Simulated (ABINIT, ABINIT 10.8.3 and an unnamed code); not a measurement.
# Do two plane-wave codes agree on Rb2NaYF6 (Fm-3m)?

At matched settings, how closely do two programs agree for Rb2NaYF6 (Fm-3m)?

Method: PBEsol and many-body steps on it, plane waves, in ABINIT 10.8.3 and the unnamed code.

## (1) The starting structure

Symmetry: Fm-3m, No. 225, cubic system. The conventional cell has a = 8.895 Å, b = 8.895 Å, c = 8.895 Å, α = 90.00°, β = 90.00°, γ = 90.00°. Nearest to Rb lie 12 F at 3.15 Å. Na has 6 F at 2.28 Å nearest. Nearest to Y lie 6 F at 2.17 Å. Nearest to F lie 1 Y at 2.17 Å and 1 Na at 2.28 Å and 4 Rb at 3.15 Å. Farther neighbours and most contacts between anions are not listed.

The cell and positions come from the Crystallography Open Database and are kept as given unless a step says otherwise.

## (2) Empty states on the mesh, 2×2×2 mesh, 440 bands

This step: ABINIT 10.8.3; DFT, PBEsol, plane waves, norm-conserving pseudopotentials.

The sums over transitions need many empty states on a uniform mesh; this step solves for them.

File run.abi:

```
acell 3*1.0 Angstrom
rprim 
  -0.000000000000 4.447500000000 4.447500000000
  4.447500000000 -0.000000000000 4.447500000000
  4.447500000000 4.447500000000 -0.000000000000
ntypat 4
znucl 37 11 39 9
natom 10
typat 1 1 2 3 4 4 4 4 4 4
xred 
  0.250000000000 0.250000000000 0.250000000000
  0.750000000000 0.750000000000 0.750000000000
  0.500000000000 0.500000000000 0.500000000000
  0.000000000000 -0.000000000000 -0.000000000000
  0.756000000000 0.244000000000 0.244000000000
  0.244000000000 0.756000000000 0.244000000000
  0.244000000000 0.756000000000 0.756000000000
  0.756000000000 0.244000000000 0.756000000000
  0.244000000000 0.244000000000 0.756000000000
  0.756000000000 0.756000000000 0.244000000000
pp_dirpath "pseudos"
pseudos "Rb.upf, Na.upf, Y.upf, F.upf"
ecut 38
ngkpt 2 2 2
nshiftk 1
shiftk 0 0 0
kptopt 1
chksymbreak 0
iscf -2
irdden 1
istwfk *1
nband 440
nbdbuf 40
tolwfr 1e-09
nstep 60
prtvol 0
indata_prefix "in"
outdata_prefix "out"
tmpdata_prefix "tmp"
```

Run with:

```sh
$ OMP_NUM_THREADS=2 mpirun -n 3 abinit run.abi > log
```

Numbers of over 12 decimals in the logs are rounded to 6 here.

Output:

```text
.Version 10.8.3 of ABINIT. v10.8.2 released Aug 2026.

 Symmetries : space group Fm -3 m (#225); Bravais cF (face-center cubic)
[... echo of the input left out ...]
== DATASET  1 ==================================================================
-   mpi_nproc: 3, omp_nthreads: 2 (-1 if OMP is not activated)

--- !DatasetInfo
iteration_state: {dtset: 1, }
dimensions: {natom: 10, nkpt: 3, mband: 440, nsppol: 1, nspinor: 1, nspden: 1, mpw: 13323, }
cutoff_energies: {ecut:  38.0, pawecutdg:  -1.0, }
[...]
3.45007    3.53644    3.53664    3.53708    3.55105    3.55604    3.55649    3.55682
   3.55741    3.55846    3.56091    3.56169    3.56223    3.56383    3.56552    3.58759
 prteigrs : prtvol=0 or 1, do not print more k-points.

== END DATASET(S) ==============================================================
================================================================================

 -outvars: echo values of variables after computation  --------
            nband         440
             nkpt           3
          spgroup         225
 [... the other variables as echoed above ...]

 Calculation completed.
```

The job ended after 8.7 min (3 MPI ranks of Intel Xeon Platinum 8259CL at 2.50GHz (Skylake/Cascade Lake), shared host; peak memory 0.7 GiB; 43 min of CPU time).

This step gave:

```yaml
gap: 6.522 eV
k_of_the_valence_top: 0, 0, 0
k_of_the_conduction_bottom: 0, 0, 0
least_direct_gap: 6.522 eV
k_points_computed: 3
lowest_point_of_the_top_converged_band_above_the_valence_top: 89.6906 eV
```

On this mesh the gap is 6.522 eV.

The density comes from a self-consistent run that is not shown.

## (3) Screening, 2×2×2 mesh, 187 bands, screening to 141.5 eV

The RPA dielectric matrix is built and inverted for each q.

This step: RPA screening on PBEsol, plane waves, norm-conserving pseudopotentials.

Edit run.abi of step 2 so:

```diff
@@ -28,10 +28,11 @@
 chksymbreak 0
-iscf -2
-irdden 1
 istwfk *1
-nband 440
-nbdbuf 40
-tolwfr 1e-09
-nstep 60
-prtvol 0
+occopt 1
+irdwfk 1
+optdriver 3
+nband 187
+ecuteps 5.2
+inclvkb 2
+awtr 1
+symchi 1
 indata_prefix "in"
```

Run with:

```sh
$ OMP_NUM_THREADS=1 mpirun -n 8 abinit run.abi > log
```

Output:

```text
.Version 10.8.3 of ABINIT. v10.8.2 released Aug 2026.

 Symmetries : space group Fm -3 m (#225); Bravais cF (face-center cubic)
[... echo of the input left out ...]
== DATASET  1 ==================================================================
-   mpi_nproc: 8, omp_nthreads: 1 (-1 if OMP is not activated)

--- !DatasetInfo
iteration_state: {dtset: 1, }
dimensions: {natom: 10, nkpt: 3, mband: 187, nsppol: 1, nspinor: 1, nspden: 1, mpw: 13323, }
cutoff_energies: {ecut:  38.0, pawecutdg:  -1.0, }
electrons: {nelect:   8.00000000E+01, charge:   0.00000000E+00, occopt:   1.00000000E+00, tsmear:   1.00000000E-02, }

 SCREENING: Calculation of the susceptibility and dielectric matrices

 Based on a program developped by R.W. Godby, V. Olevano, G. Onida, and L. Reining.
 Incorporated in ABINIT by V. Olevano, G.-M. Rignanese, and M. Torrent.
.Using double precision arithmetic ; gwpc =  8

[... cell and pseudopotentials left out ...]
--------------------------------------------------------------------------------

 ==== K-mesh for the wavefunctions ====
 Number of points in the irreducible wedge :     3
[... list of points left out ...]
 Together with 48 symmetry operations and time-reversal symmetry
 yields     8 points in the full Brillouin Zone.

 ==== Q-mesh for the screening function ====
 Number of points in the irreducible wedge :     3
[... list of points left out ...]
 Together with 48 symmetry operations and time-reversal symmetry
 yields     8 points in the full Brillouin Zone.

 setmesh: FFT mesh size selected  =    45x   45x   45
          total number of points  =        91125

 vcoul_init : cutoff-mode = AUXILIARY_FUNCTION
 q-points for optical limit:   1
     1)      0.000010    0.000020    0.000030

- screening: taking advantage of time-reversal symmetry
- Maximum band index for partially occupied states nbvw = 40
- Remaining bands to be divided among processors   nbcw = 147
- Number of bands treated by each node ~18

 Number of electrons calculated from density =   80.0000; Expected =   80.0000
 average of density, n =  0.067378
 r_s =    1.5245
 omega_plasma =   25.0388 [eV]

 calculating chi0 at frequencies [eV] :
  1    0.000000E+00    0.000000E+00
  2    0.000000E+00    2.503879E+01

--------------------------------------------------------------------------------
  q-point number  1        q = ( 0.000000, 0.000000, 0.000000) [r.l.u.]
--------------------------------------------------------------------------------
[... chi0 elements left out ...]
 For q-point:  0.000010 0.000020 0.000030
  dielectric constant =   2.0455
  dielectric constant without local fields =   2.2619

  Average fulfillment of the sum rule on Im[epsilon] for q-point    1 :     48.73  [%]
[... wings left out ...]
  q-point number  2        q = ( 0.500000, 0.000000, 0.000000) [r.l.u.]
--------------------------------------------------------------------------------
[... chi0 elements left out ...]
  Average fulfillment of the sum rule on Im[epsilon] for q-point    2 :     53.45  [%]

 [... 1 further q-points ...]
```

It took 84 s on 8 MPI ranks; peak memory 4.5 GiB.

Numbers from this step:

- ε∞ with local fields, on this mesh, along the program's q direction: 2.046
- the same without local fields: 2.262
- plasma frequency: 25.04 eV
- plane waves in the screening matrix: 645

Local fields lower ε∞ by 10 %. On a Γ-centred mesh this coarse the value itself is usually too large, while a short band sum pulls it down.

## (4) ABINIT, norm-conserving, Godby-Needs plasmon pole

The self-energy is evaluated for the states that the input lists, and the levels follow from it, in one-shot runs by the linearised quasiparticle equation.

This step: G0W0 on PBEsol, plane waves, norm-conserving pseudopotentials.

Edit run.abi of step 3 so:

```diff
@@ -31,8 +31,15 @@
 irdwfk 1
-optdriver 3
+optdriver 4
 nband 187
+gwcalctyp 0
+ecutsigx 38
+symsigma 1
+nkptgw 1
+kptgw 
+  0.0000000000 0.0000000000 0.0000000000
+bdgw 
+  38 44
 ecuteps 5.2
-inclvkb 2
-awtr 1
-symchi 1
+irdscr 1
+ppmodel 1
 indata_prefix "in"
```

Output:

```text
.Version 10.8.3 of ABINIT. v10.8.2 released Aug 2026.

 Symmetries : space group Fm -3 m (#225); Bravais cF (face-center cubic)
[... echo of the input left out ...]
== DATASET  1 ==================================================================
-   mpi_nproc: 8, omp_nthreads: 1 (-1 if OMP is not activated)

--- !DatasetInfo
iteration_state: {dtset: 1, }
dimensions: {natom: 10, nkpt: 3, mband: 187, nsppol: 1, nspinor: 1, nspden: 1, mpw: 13323, }
cutoff_energies: {ecut:  38.0, pawecutdg:  -1.0, }
electrons: {nelect:   8.00000000E+01, charge:   0.00000000E+00, occopt:   1.00000000E+00, tsmear:   1.00000000E-02, }

 SIGMA: Calculation of the GW corrections

 Based on a program developped by R.W. Godby, V. Olevano, G. Onida, and L. Reining.
 Incorporated in ABINIT by V. Olevano, G.-M. Rignanese, and M. Torrent.
.Using double precision arithmetic ; gwpc =  8

[... cell and pseudopotentials left out ...]
--------------------------------------------------------------------------------

 ==== K-mesh for the wavefunctions ====
 Number of points in the irreducible wedge :     3
[... list of points left out ...]
 Together with 48 symmetry operations and time-reversal symmetry
 yields     8 points in the full Brillouin Zone.

 ==== Q-mesh for screening function ====
 Number of points in the irreducible wedge :     3
[... list of points left out ...]
 Together with 48 symmetry operations and time-reversal symmetry
 yields     8 points in the full Brillouin Zone.

 vcoul_init : cutoff-mode = AUXILIARY_FUNCTION
 q-points for optical limit:   1
     1)      0.000010    0.000020    0.000030
 setmesh: FFT mesh size selected  =    72x   72x   72
          total number of points  =       373248

 Number of electrons calculated from density =   80.0000; Expected =   80.0000
 average of density, n =  0.067378
 r_s =    1.5245
 omega_plasma =   25.0388 [eV]

 === KS Band Gaps ===
  >>>> For spin  1
   Minimum direct gap =   6.5218 [eV], located at k-point      :   0.0000  0.0000  0.0000
   Fundamental gap    =   6.5218 [eV], Top of valence bands at :   0.0000  0.0000  0.0000
                                       Bottom of conduction at :   0.0000  0.0000  0.0000
 SIGMA fundamental parameters:
 PLASMON POLE MODEL  1
 number of plane-waves for SigmaX                13323
 number of plane-waves for SigmaC and W            645
 number of plane-waves for wavefunctions         13323
 number of bands                                   187
 number of independent spin polarizations            1
 number of spinorial components                      1
 number of k-points in IBZ                           3
 number of q-points in IBZ                           3
 number of symmetry operations                      48
 number of k-points in BZ                            8
 number of q-points in BZ                            8
 number of frequencies for dSigma/dE                 9
 frequency step for dSigma/dE [eV]                0.25
 number of omega for Sigma on real axis              0
 max omega for Sigma on real axis  [eV]           0.00
 zcut for avoiding poles [eV]                     0.10

 EPSILON^-1 parameters (SCR file):
 dimension of the eps^-1 matrix on file            645
 dimension of the eps^-1 matrix used               645
 number of plane-waves for wavefunctions         13323
 number of bands                                   187
 number of q-points in IBZ                           3
 number of frequencies                               2
 number of real frequencies                          1
 number of imag frequencies                          1

 matrix elements of self-energy operator (all in [eV])

 Perturbative Calculation

--- !SelfEnergy_ee
iteration_state: {dtset: 1, }
kpoint     : [   0.000,    0.000,    0.000, ]
spin       : 1
KS_gap     :    6.522
QP_gap     :    9.851
Delta_QP_KS:    3.329
data: !SigmaeeData |
     Band     E0 <VxcDFT>   SigX SigC(E0)      Z dSigC/dE  Sig(E)    E-E0       E
       38  -1.244 -22.129 -29.447   5.129   0.806  -0.241 -23.893  -1.764  -3.008
       39  -1.244 -22.129 -29.447   5.129   0.806  -0.241 -23.893  -1.764  -3.008
       40  -1.244 -22.129 -29.447   5.129   0.806  -0.241 -23.893  -1.764  -3.008
       41   5.278  -8.623  -4.270  -2.611   0.898  -0.114  -7.058   1.564   6.842
       42   7.080 -13.543  -7.561  -2.762   0.876  -0.142 -10.724   2.819   9.899
       43   7.080 -13.543  -7.561  -2.762   0.876  -0.142 -10.724   2.819   9.899
       44   7.080 -13.543  -7.561  -2.762   0.876  -0.142 -10.724   2.819   9.899

== END DATASET(S) ==============================================================
================================================================================

 -outvars: echo values of variables after computation  --------
           etotal      0.0000000000E+00
            nband         187
             nkpt           3
          spgroup         225
 [... the other variables as echoed above ...]

 Calculation completed.
```

The job ended after 24 s (8 MPI ranks; peak memory 4 GiB).

This step gave:

```
G0W0 gap on the points computed              : 9.85 eV
starting gap on the mesh                     : 6.522 eV
k of the valence top                         : 0, 0, 0
k of the conduction bottom                   : 0, 0, 0
Z at the valence top                         : 0.806
Z at the conduction bottom                   : 0.898
least direct G0W0 gap on the computed points : 9.85 eV
```

The gap on the mesh goes from 6.52 eV to 9.85 eV, a correction of +3.33 eV.

## (5) Screening, 2×2×2 mesh, 187 bands, screening to 141.5 eV

This step: RPA screening on PBEsol, plane waves, norm-conserving pseudopotentials.

Edit run.abi of step 4 so:

```diff
@@ -31,15 +31,14 @@
 irdwfk 1
-optdriver 4
+optdriver 3
 nband 187
-gwcalctyp 0
-ecutsigx 38
-symsigma 1
-nkptgw 1
-kptgw 
-  0.0000000000 0.0000000000 0.0000000000
-bdgw 
-  38 44
 ecuteps 5.2
-irdscr 1
-ppmodel 1
+inclvkb 2
+awtr 1
+symchi 1
+gwcalctyp 2
+nfreqre 16
+freqremax 40 eV
+nfreqim 8
+spmeth 1
+nomegasf 120
 indata_prefix "in"
```

Output:

```text
.Version 10.8.3 of ABINIT. v10.8.2 released Aug 2026.

 Symmetries : space group Fm -3 m (#225); Bravais cF (face-center cubic)
[... echo of the input left out ...]
== DATASET  1 ==================================================================
-   mpi_nproc: 8, omp_nthreads: 1 (-1 if OMP is not activated)

--- !DatasetInfo
iteration_state: {dtset: 1, }
dimensions: {natom: 10, nkpt: 3, mband: 187, nsppol: 1, nspinor: 1, nspden: 1, mpw: 13323, }
cutoff_energies: {ecut:  38.0, pawecutdg:  -1.0, }
electrons: {nelect:   8.00000000E+01, charge:   0.00000000E+00, occopt:   1.00000000E+00, tsmear:   1.00000000E-02, }

 SCREENING: Calculation of the susceptibility and dielectric matrices

 Based on a program developped by R.W. Godby, V. Olevano, G. Onida, and L. Reining.
 Incorporated in ABINIT by V. Olevano, G.-M. Rignanese, and M. Torrent.
.Using double precision arithmetic ; gwpc =  8

[... cell and pseudopotentials left out ...]
--------------------------------------------------------------------------------

 ==== K-mesh for the wavefunctions ====
 Number of points in the irreducible wedge :     3
[... list of points left out ...]
 Together with 48 symmetry operations and time-reversal symmetry
 yields     8 points in the full Brillouin Zone.

 ==== Q-mesh for the screening function ====
 Number of points in the irreducible wedge :     3
[... list of points left out ...]
 Together with 48 symmetry operations and time-reversal symmetry
 yields     8 points in the full Brillouin Zone.

 setmesh: FFT mesh size selected  =    45x   45x   45
          total number of points  =        91125

 vcoul_init : cutoff-mode = AUXILIARY_FUNCTION
 q-points for optical limit:   1
     1)      0.000010    0.000020    0.000030

- screening: taking advantage of time-reversal symmetry
- Maximum band index for partially occupied states nbvw = 40
- Remaining bands to be divided among processors   nbcw = 147
- Number of bands treated by each node ~18

 Number of electrons calculated from density =   80.0000; Expected =   80.0000
 average of density, n =  0.067378
 r_s =    1.5245
 omega_plasma =   25.0388 [eV]

 calculating chi0 at frequencies [eV] :
  1    0.000000E+00    0.000000E+00
  2    2.666667E+00    0.000000E+00
  3    5.333333E+00    0.000000E+00
[...]
23    0.000000E+00    6.376944E+01
 24    0.000000E+00    8.978807E+01

--------------------------------------------------------------------------------
  q-point number  1        q = ( 0.000000, 0.000000, 0.000000) [r.l.u.]
--------------------------------------------------------------------------------
[... chi0 elements left out ...]
  [... further frequencies ...]

 No. of calculated frequencies >  15, stop printing
 For q-point:  0.000010 0.000020 0.000030
  dielectric constant =   2.0467
  dielectric constant without local fields =   2.2634

  Average fulfillment of the sum rule on Im[epsilon] for q-point    1 :     48.73  [%]
[... wings left out ...]
  q-point number  2        q = ( 0.500000, 0.000000, 0.000000) [r.l.u.]
--------------------------------------------------------------------------------
[... chi0 elements left out ...]
  [... further frequencies ...]

 No. of calculated frequencies >  15, stop printing
  Average fulfillment of the sum rule on Im[epsilon] for q-point    2 :     53.45  [%]

 [... 1 further q-points ...]
```

Elapsed: 2 min, on 8 MPI ranks; peak memory 9.1 GiB; 16 min of CPU time.

This step gave:

- ε∞ with local fields, on this mesh, along the program's q direction: 2.047
- the same without local fields: 2.263
- plasma frequency: 25.04 eV
- plane waves in the screening matrix: 645

[end of part 1 of 2]

[Paths, hosts, dates, memory and timing lines, banners, echoed tables and standing remarks are left out of the program output.]

[Logs are printed without paths, hosts, clocks, repeated set-up lines and the standing remarks that a program may print on its own settings, such as how far it seeks lower states.]

[Runs of the session that timed out or met a known fault of the program may be left out.]

[Hosts, paths, dates, database ids (printed as entryN), source tags and the programs' standing remarks are cut or masked in the printed files.]

[G0W0 gaps are taken among the corrected bands and points alone; a level outside them can change the order at an edge.]

[Where the unnamed code stands beside ABINIT at settings called matched, ABINIT's density can come from a denser mesh and the files from another edition; pairs whose starting gaps differed by over 0.03 eV were left out, so agreement reads better than it is.]
